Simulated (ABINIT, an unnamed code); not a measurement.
# Ranks, solvers and switches in ABINIT: CsHgF3 (Pm-3m)

Which options change the time, and which the result? The test case is CsHgF3 (Pm-3m).

Calculated with ABINIT 10.8.3; LDA and many-body steps on it, plane waves.

## 1. The structure

Symmetry: Pm-3m, No. 221, cubic system. The conventional cell has a = 4.570 Å, b = 4.570 Å, c = 4.570 Å, α = 90.00°, β = 90.00°, γ = 90.00°. Cs has 12 F at 3.23 Å nearest. Hg has 6 F at 2.29 Å nearest. Nearest to F lie 2 Hg at 2.29 Å and 4 Cs at 3.23 Å. Farther neighbours and most contacts between anions are not listed.

As a file:

```cif
data_structure
_symmetry_space_group_name_H-M 'Pm-3m'
_symmetry_Int_Tables_number 221
_cell_length_a 4.5700
_cell_length_b 4.5700
_cell_length_c 4.5700
_cell_angle_alpha 90.000
_cell_angle_beta 90.000
_cell_angle_gamma 90.000
_cell_volume 95.44
loop_
_atom_site_label
_atom_site_type_symbol
_atom_site_symmetry_multiplicity
_atom_site_Wyckoff_symbol
_atom_site_fract_x
_atom_site_fract_y
_atom_site_fract_z
_atom_site_occupancy
Cs1 Cs 1 a 0.00000 0.00000 0.00000 1
Hg1 Hg 1 b 0.50000 0.50000 0.50000 1
F1 F 3 c 0.00000 0.50000 0.50000 1
```

The cell and positions come from the Crystallography Open Database and are kept as given unless a step says otherwise. Spin-orbit coupling is left out unless a step names it.

## 2. Base

This step: ABINIT 10.8.3; RPA screening on LDA, plane waves, norm-conserving pseudopotentials.

The RPA dielectric matrix is built and inverted for each q.

The input, run.abi:

```
acell 3*1.0 Angstrom
rprim 
  4.570000000000 0.000000000000 0.000000000000
  0.000000000000 4.570000000000 0.000000000000
  0.000000000000 0.000000000000 4.570000000000
ntypat 3
znucl 55 80 9
natom 5
typat 1 2 3 3 3
xred 
  0.000000000000 0.000000000000 0.000000000000
  0.500000000000 0.500000000000 0.500000000000
  0.000000000000 0.500000000000 0.500000000000
  0.500000000000 0.000000000000 0.500000000000
  0.500000000000 0.500000000000 0.000000000000
pp_dirpath "pseudos"
pseudos "Cs.upf, Hg.upf, F.upf"
ecut 36
ngkpt 2 2 2
nshiftk 1
shiftk 0 0 0
kptopt 1
chksymbreak 0
istwfk *1
occopt 1
irdwfk 1
optdriver 3
nband 97
ecuteps 4.5
inclvkb 2
awtr 1
symchi 1
indata_prefix "in"
outdata_prefix "out"
tmpdata_prefix "tmp"
```

Launch:

```
OMP_NUM_THREADS=1 mpirun -n 56 abinit run.abi > log
```

Log:

```text
.Version 10.8.3 of ABINIT. v10.8.2 released Aug 2026.

 Symmetries : space group Pm -3 m (#221); Bravais cP (primitive cubic)
[... echo of the input left out ...]
== DATASET  1 ==================================================================
-   mpi_nproc: 56, omp_nthreads: 1 (-1 if OMP is not activated)

--- !DatasetInfo
iteration_state: {dtset: 1, }
dimensions: {natom: 5, nkpt: 4, mband: 97, nsppol: 1, nspinor: 1, nspden: 1, mpw: 6704, }
cutoff_energies: {ecut:  36.0, pawecutdg:  -1.0, }
electrons: {nelect:   5.00000000E+01, charge:   0.00000000E+00, occopt:   1.00000000E+00, tsmear:   1.00000000E-02, }

 SCREENING: Calculation of the susceptibility and dielectric matrices

 Based on a program developped by R.W. Godby, V. Olevano, G. Onida, and L. Reining.
 Incorporated in ABINIT by V. Olevano, G.-M. Rignanese, and M. Torrent.
.Using double precision arithmetic ; gwpc =  8

[... cell and pseudopotentials left out ...]
--------------------------------------------------------------------------------

 ==== K-mesh for the wavefunctions ====
 Number of points in the irreducible wedge :     4
[... list of points left out ...]
 Together with 48 symmetry operations and time-reversal symmetry
 yields     8 points in the full Brillouin Zone.

 ==== Q-mesh for the screening function ====
 Number of points in the irreducible wedge :     4
[... list of points left out ...]
 Together with 48 symmetry operations and time-reversal symmetry
 yields     8 points in the full Brillouin Zone.

 setmesh: FFT mesh size selected  =    32x   32x   32
          total number of points  =        32768

 vcoul_init : cutoff-mode = AUXILIARY_FUNCTION
 q-points for optical limit:   1
     1)      0.000010    0.000020    0.000030

- screening: taking advantage of time-reversal symmetry
- Maximum band index for partially occupied states nbvw = 25
- Remaining bands to be divided among processors   nbcw = 72
- Number of bands treated by each node ~1

 Number of electrons calculated from density =   50.0000; Expected =   50.0000
 average of density, n =  0.077629
 r_s =    1.4542
 omega_plasma =   26.8762 [eV]

 calculating chi0 at frequencies [eV] :
  1    0.000000E+00    0.000000E+00
  2    0.000000E+00    2.687621E+01

--------------------------------------------------------------------------------
  q-point number  1        q = ( 0.000000, 0.000000, 0.000000) [r.l.u.]
--------------------------------------------------------------------------------
[... chi0 elements left out ...]
 For q-point:  0.000010 0.000020 0.000030
  dielectric constant =   3.3564
  dielectric constant without local fields =   3.6180

  Average fulfillment of the sum rule on Im[epsilon] for q-point    1 :     42.72  [%]
[... wings left out ...]
  q-point number  2        q = ( 0.500000, 0.000000, 0.000000) [r.l.u.]
--------------------------------------------------------------------------------
[... chi0 elements left out ...]
  Average fulfillment of the sum rule on Im[epsilon] for q-point    2 :     52.18  [%]

 [... 2 further q-points ...]
```

Elapsed: 11 s, on 56 MPI ranks of Arm Neoverse N1, host not shared; peak memory 10 GiB; 9.9 min of CPU time.

This step gave:

| Property | Result |
| --- | --- |
| ε∞ with local fields, on this mesh, along the program's q direction | 3.356 |
| the same without local fields | 3.618 |
| plasma frequency | 26.88 eV |
| plane waves in the screening matrix | 305 |

Local fields lower ε∞ by 7 %. On a Γ-centred mesh this coarse the value itself is usually too large, while a short band sum pulls it down.

## 3. Ranks (16 × 1)

run.abi is that of step 2.

Launch:

```
OMP_NUM_THREADS=1 mpirun -n 16 abinit run.abi > log
```

Log:

```text
.Version 10.8.3 of ABINIT. v10.8.2 released Aug 2026.

 Symmetries : space group Pm -3 m (#221); Bravais cP (primitive cubic)
[... echo of the input left out ...]
== DATASET  1 ==================================================================
-   mpi_nproc: 16, omp_nthreads: 1 (-1 if OMP is not activated)

--- !DatasetInfo
iteration_state: {dtset: 1, }
dimensions: {natom: 5, nkpt: 4, mband: 97, nsppol: 1, nspinor: 1, nspden: 1, mpw: 6704, }
cutoff_energies: {ecut:  36.0, pawecutdg:  -1.0, }
[...]
--------------------------------------------------------------------------------
[... chi0 elements left out ...]
 For q-point:  0.000010 0.000020 0.000030
  dielectric constant =   3.3564
  dielectric constant without local fields =   3.6180

  Average fulfillment of the sum rule on Im[epsilon] for q-point    1 :     42.72  [%]
[... wings left out ...]
  q-point number  2        q = ( 0.500000, 0.000000, 0.000000) [r.l.u.]
--------------------------------------------------------------------------------
[... chi0 elements left out ...]
  Average fulfillment of the sum rule on Im[epsilon] for q-point    2 :     52.18  [%]

 [... 2 further q-points ...]
```

Elapsed: 13 s, on 16 MPI ranks; peak memory 3.5 GiB; 3.3 min of CPU time.

Numbers from this step:

```yaml
eps_infinity_with_local_fields_on_this_mesh_along_the_program_s_q_direction: 3.356
the_same_without_local_fields: 3.618
plasma_frequency: 26.88 eV
plane_waves_in_the_screening_matrix: 305
```

## 4. Ranks (8 × 1)

run.abi is that of step 3.

Launch:

```
OMP_NUM_THREADS=1 mpirun -n 8 abinit run.abi > log
```

Log:

```text
.Version 10.8.3 of ABINIT. v10.8.2 released Aug 2026.

 Symmetries : space group Pm -3 m (#221); Bravais cP (primitive cubic)
[... echo of the input left out ...]
== DATASET  1 ==================================================================
-   mpi_nproc: 8, omp_nthreads: 1 (-1 if OMP is not activated)

--- !DatasetInfo
iteration_state: {dtset: 1, }
dimensions: {natom: 5, nkpt: 4, mband: 97, nsppol: 1, nspinor: 1, nspden: 1, mpw: 6704, }
cutoff_energies: {ecut:  36.0, pawecutdg:  -1.0, }
[...]
--------------------------------------------------------------------------------
[... chi0 elements left out ...]
 For q-point:  0.000010 0.000020 0.000030
  dielectric constant =   3.3564
  dielectric constant without local fields =   3.6180

  Average fulfillment of the sum rule on Im[epsilon] for q-point    1 :     42.72  [%]
[... wings left out ...]
  q-point number  2        q = ( 0.500000, 0.000000, 0.000000) [r.l.u.]
--------------------------------------------------------------------------------
[... chi0 elements left out ...]
  Average fulfillment of the sum rule on Im[epsilon] for q-point    2 :     52.18  [%]

 [... 2 further q-points ...]
```

Run time: 17 s. Hardware: 8 MPI ranks; peak memory 1.8 GiB.

This step gave:

| Quantity | Value |
| --- | --- |
| ε∞ with local fields, on this mesh, along the program's q direction | 3.356 |
| the same without local fields | 3.618 |
| plasma frequency | 26.88 eV |
| plane waves in the screening matrix | 305 |

## 5. Ranks (4 × 1)

run.abi is that of step 4.

Launch:

```
OMP_NUM_THREADS=1 mpirun -n 4 abinit run.abi > log
```

Log:

```text
.Version 10.8.3 of ABINIT. v10.8.2 released Aug 2026.

 Symmetries : space group Pm -3 m (#221); Bravais cP (primitive cubic)
[... echo of the input left out ...]
== DATASET  1 ==================================================================
-   mpi_nproc: 4, omp_nthreads: 1 (-1 if OMP is not activated)

--- !DatasetInfo
iteration_state: {dtset: 1, }
dimensions: {natom: 5, nkpt: 4, mband: 97, nsppol: 1, nspinor: 1, nspden: 1, mpw: 6704, }
cutoff_energies: {ecut:  36.0, pawecutdg:  -1.0, }
[...]
--------------------------------------------------------------------------------
[... chi0 elements left out ...]
 For q-point:  0.000010 0.000020 0.000030
  dielectric constant =   3.3564
  dielectric constant without local fields =   3.6180

  Average fulfillment of the sum rule on Im[epsilon] for q-point    1 :     42.72  [%]
[... wings left out ...]
  q-point number  2        q = ( 0.500000, 0.000000, 0.000000) [r.l.u.]
--------------------------------------------------------------------------------
[... chi0 elements left out ...]
  Average fulfillment of the sum rule on Im[epsilon] for q-point    2 :     52.18  [%]

 [... 2 further q-points ...]
```

It took 29 s on 4 MPI ranks; peak memory 1 GiB; 1.9 min of CPU time.

Numbers from this step:

```yaml
eps_infinity_with_local_fields_on_this_mesh_along_the_program_s_q_direction: 3.356
the_same_without_local_fields: 3.618
plasma_frequency: 26.88 eV
plane_waves_in_the_screening_matrix: 305
```

## 6. Ranks (2 × 1)

run.abi is that of step 5.

Launch:

```
OMP_NUM_THREADS=1 mpirun -n 2 abinit run.abi > log
```

Log:

```text
.Version 10.8.3 of ABINIT. v10.8.2 released Aug 2026.

 Symmetries : space group Pm -3 m (#221); Bravais cP (primitive cubic)
[... echo of the input left out ...]
== DATASET  1 ==================================================================
-   mpi_nproc: 2, omp_nthreads: 1 (-1 if OMP is not activated)

--- !DatasetInfo
iteration_state: {dtset: 1, }
dimensions: {natom: 5, nkpt: 4, mband: 97, nsppol: 1, nspinor: 1, nspden: 1, mpw: 6704, }
cutoff_energies: {ecut:  36.0, pawecutdg:  -1.0, }
[...]
--------------------------------------------------------------------------------
[... chi0 elements left out ...]
 For q-point:  0.000010 0.000020 0.000030
  dielectric constant =   3.3564
  dielectric constant without local fields =   3.6180

  Average fulfillment of the sum rule on Im[epsilon] for q-point    1 :     42.72  [%]
[... wings left out ...]
  q-point number  2        q = ( 0.500000, 0.000000, 0.000000) [r.l.u.]
--------------------------------------------------------------------------------
[... chi0 elements left out ...]
  Average fulfillment of the sum rule on Im[epsilon] for q-point    2 :     52.18  [%]

 [... 2 further q-points ...]
```

The job ended after 51 s (2 MPI ranks; peak memory 0.59 GiB; 1.7 min of CPU time).

Numbers from this step:

| Item | Value |
| --- | --- |
| ε∞ with local fields, on this mesh, along the program's q direction | 3.356 |
| the same without local fields | 3.618 |
| plasma frequency | 26.88 eV |
| plane waves in the screening matrix | 305 |

## 7. Ranks (1 × 1)

run.abi is that of step 6.

Launch:

```
OMP_NUM_THREADS=1 abinit run.abi > log
```

Log:

```text
.Version 10.8.3 of ABINIT. v10.8.2 released Aug 2026.

 Symmetries : space group Pm -3 m (#221); Bravais cP (primitive cubic)
[... echo of the input left out ...]
== DATASET  1 ==================================================================
-   mpi_nproc: 1, omp_nthreads: 1 (-1 if OMP is not activated)

--- !DatasetInfo
iteration_state: {dtset: 1, }
dimensions: {natom: 5, nkpt: 4, mband: 97, nsppol: 1, nspinor: 1, nspden: 1, mpw: 6704, }
cutoff_energies: {ecut:  36.0, pawecutdg:  -1.0, }
[...]
--------------------------------------------------------------------------------
[... chi0 elements left out ...]
 For q-point:  0.000010 0.000020 0.000030
  dielectric constant =   3.3564
  dielectric constant without local fields =   3.6180

  Average fulfillment of the sum rule on Im[epsilon] for q-point    1 :     42.72  [%]
[... wings left out ...]
  q-point number  2        q = ( 0.500000, 0.000000, 0.000000) [r.l.u.]
--------------------------------------------------------------------------------
[... chi0 elements left out ...]
  Average fulfillment of the sum rule on Im[epsilon] for q-point    2 :     52.18  [%]

 [... 2 further q-points ...]
```

Wall time 97 s (1 MPI rank); peak memory 0.38 GiB.

Numbers from this step:

| Quantity | Value |
| --- | --- |
| ε∞ with local fields, on this mesh, along the program's q direction | 3.356 |
| the same without local fields | 3.618 |
| plasma frequency | 26.88 eV |
| plane waves in the screening matrix | 305 |

## 8. Threads in place of ranks (14 × 4)

run.abi is that of step 7.

Launch:

```
OMP_NUM_THREADS=4 mpirun -n 14 abinit run.abi > log
```

Log:

```text
.Version 10.8.3 of ABINIT. v10.8.2 released Aug 2026.

 Symmetries : space group Pm -3 m (#221); Bravais cP (primitive cubic)
[... echo of the input left out ...]
== DATASET  1 ==================================================================
-   mpi_nproc: 14, omp_nthreads: 4 (-1 if OMP is not activated)

--- !DatasetInfo
iteration_state: {dtset: 1, }
dimensions: {natom: 5, nkpt: 4, mband: 97, nsppol: 1, nspinor: 1, nspden: 1, mpw: 6704, }
cutoff_energies: {ecut:  36.0, pawecutdg:  -1.0, }
[...]
--------------------------------------------------------------------------------
[... chi0 elements left out ...]
 For q-point:  0.000010 0.000020 0.000030
  dielectric constant =   3.3564
  dielectric constant without local fields =   3.6180

  Average fulfillment of the sum rule on Im[epsilon] for q-point    1 :     42.72  [%]
[... wings left out ...]
  q-point number  2        q = ( 0.500000, 0.000000, 0.000000) [r.l.u.]
--------------------------------------------------------------------------------
[... chi0 elements left out ...]
  Average fulfillment of the sum rule on Im[epsilon] for q-point    2 :     52.18  [%]

 [... 2 further q-points ...]
```

Wall time 14 s (14 MPI ranks); peak memory 2.9 GiB.

Numbers from this step:

```
ε∞ with local fields, on this mesh, along the program's q direction : 3.356
the same without local fields                                       : 3.618
plasma frequency                                                    : 26.88 eV
plane waves in the screening matrix                                 : 305
```

## 9. No symmetry

Edit run.abi of step 8 so:

```diff
@@ -31,3 +31,3 @@
 awtr 1
-symchi 1
+symchi 0
 indata_prefix "in"
```

Launch:

```
OMP_NUM_THREADS=1 mpirun -n 56 abinit run.abi > log
```

Log:

```text
.Version 10.8.3 of ABINIT. v10.8.2 released Aug 2026.

 Symmetries : space group Pm -3 m (#221); Bravais cP (primitive cubic)
[... echo of the input left out ...]
== DATASET  1 ==================================================================
-   mpi_nproc: 56, omp_nthreads: 1 (-1 if OMP is not activated)

--- !DatasetInfo
iteration_state: {dtset: 1, }
dimensions: {natom: 5, nkpt: 4, mband: 97, nsppol: 1, nspinor: 1, nspden: 1, mpw: 6704, }
cutoff_energies: {ecut:  36.0, pawecutdg:  -1.0, }
[...]
--------------------------------------------------------------------------------
[... chi0 elements left out ...]
 For q-point:  0.000010 0.000020 0.000030
  dielectric constant =   3.3564
  dielectric constant without local fields =   3.6180

  Average fulfillment of the sum rule on Im[epsilon] for q-point    1 :     42.72  [%]
[... wings left out ...]
  q-point number  2        q = ( 0.500000, 0.000000, 0.000000) [r.l.u.]
--------------------------------------------------------------------------------
[... chi0 elements left out ...]
  Average fulfillment of the sum rule on Im[epsilon] for q-point    2 :     52.18  [%]

 [... 2 further q-points ...]
```

The job ended after 15 s (56 MPI ranks; peak memory 21 GiB; 13 min of CPU time).

Numbers from this step:

| Property | Result |
| --- | --- |
| ε∞ with local fields, on this mesh, along the program's q direction | 3.356 |
| the same without local fields | 3.618 |
| plasma frequency | 26.88 eV |
| plane waves in the screening matrix | 305 |

## 10. No time reversal

Edit run.abi of step 9 so:

```diff
@@ -30,4 +30,4 @@
 inclvkb 2
-awtr 1
-symchi 0
+awtr 0
+symchi 1
 indata_prefix "in"
```

Log:

```text
.Version 10.8.3 of ABINIT. v10.8.2 released Aug 2026.

 Symmetries : space group Pm -3 m (#221); Bravais cP (primitive cubic)
[... echo of the input left out ...]
== DATASET  1 ==================================================================
-   mpi_nproc: 56, omp_nthreads: 1 (-1 if OMP is not activated)

--- !DatasetInfo
iteration_state: {dtset: 1, }
dimensions: {natom: 5, nkpt: 4, mband: 97, nsppol: 1, nspinor: 1, nspden: 1, mpw: 6704, }
cutoff_energies: {ecut:  36.0, pawecutdg:  -1.0, }
[...]
--------------------------------------------------------------------------------
[... chi0 elements left out ...]
 For q-point:  0.000010 0.000020 0.000030
  dielectric constant =   3.3564
  dielectric constant without local fields =   3.6180

  Average fulfillment of the sum rule on Im[epsilon] for q-point    1 :     42.72  [%]
[... wings left out ...]
  q-point number  2        q = ( 0.500000, 0.000000, 0.000000) [r.l.u.]
--------------------------------------------------------------------------------
[... chi0 elements left out ...]
  Average fulfillment of the sum rule on Im[epsilon] for q-point    2 :     52.18  [%]

 [... 2 further q-points ...]
```

Run time: 11 s. Hardware: 56 MPI ranks; peak memory 10 GiB.

This step gave:

| Quantity | Value |
| --- | --- |
| ε∞ with local fields, on this mesh, along the program's q direction | 3.356 |
| the same without local fields | 3.618 |
| plasma frequency | 26.88 eV |
| plane waves in the screening matrix | 305 |

## 11. Work shared over k-points

Edit run.abi of step 10 so:

```diff
@@ -30,4 +30,5 @@
 inclvkb 2
-awtr 0
+awtr 1
 symchi 1
+gwpara 1
 indata_prefix "in"
```

Log:

```text
.Version 10.8.3 of ABINIT. v10.8.2 released Aug 2026.

 Symmetries : space group Pm -3 m (#221); Bravais cP (primitive cubic)
[... echo of the input left out ...]
== DATASET  1 ==================================================================
-   mpi_nproc: 56, omp_nthreads: 1 (-1 if OMP is not activated)

--- !DatasetInfo
iteration_state: {dtset: 1, }
dimensions: {natom: 5, nkpt: 4, mband: 97, nsppol: 1, nspinor: 1, nspden: 1, mpw: 6704, }
cutoff_energies: {ecut:  36.0, pawecutdg:  -1.0, }
[...]
--------------------------------------------------------------------------------
[... chi0 elements left out ...]
 For q-point:  0.000010 0.000020 0.000030
  dielectric constant =   3.3564
  dielectric constant without local fields =   3.6180

  Average fulfillment of the sum rule on Im[epsilon] for q-point    1 :     42.72  [%]
[... wings left out ...]
  q-point number  2        q = ( 0.500000, 0.000000, 0.000000) [r.l.u.]
--------------------------------------------------------------------------------
[... chi0 elements left out ...]
  Average fulfillment of the sum rule on Im[epsilon] for q-point    2 :     52.18  [%]

 [... 2 further q-points ...]
```

The job ended after 11 s (56 MPI ranks; peak memory 11 GiB; 9.7 min of CPU time).

This step gave:

- ε∞ with local fields, on this mesh, along the program's q direction: 3.356
- the same without local fields: 3.618
- plasma frequency: 26.88 eV
- plane waves in the screening matrix: 305

(Continued in part 2 of 2.)

[Paths, hosts, dates, memory and timing lines, banners, echoed tables and standing remarks are left out of the program output.]

[Logs are printed without paths, hosts, clocks, repeated set-up lines and the standing remarks that a program may print on its own settings, such as how far it seeks lower states.]

[Runs of the session that timed out or met a known fault of the program may be left out.]

[Hosts, paths, dates, database ids (printed as entryN), source tags and the programs' standing remarks are cut or masked in the printed files.]

[G0W0 gaps are taken among the corrected bands and points alone; a level outside them can change the order at an edge.]

[Where the unnamed code stands beside ABINIT at settings called matched, ABINIT's density can come from a denser mesh and the files from another edition; pairs whose starting gaps differed by over 0.03 eV were left out, so agreement reads better than it is.]
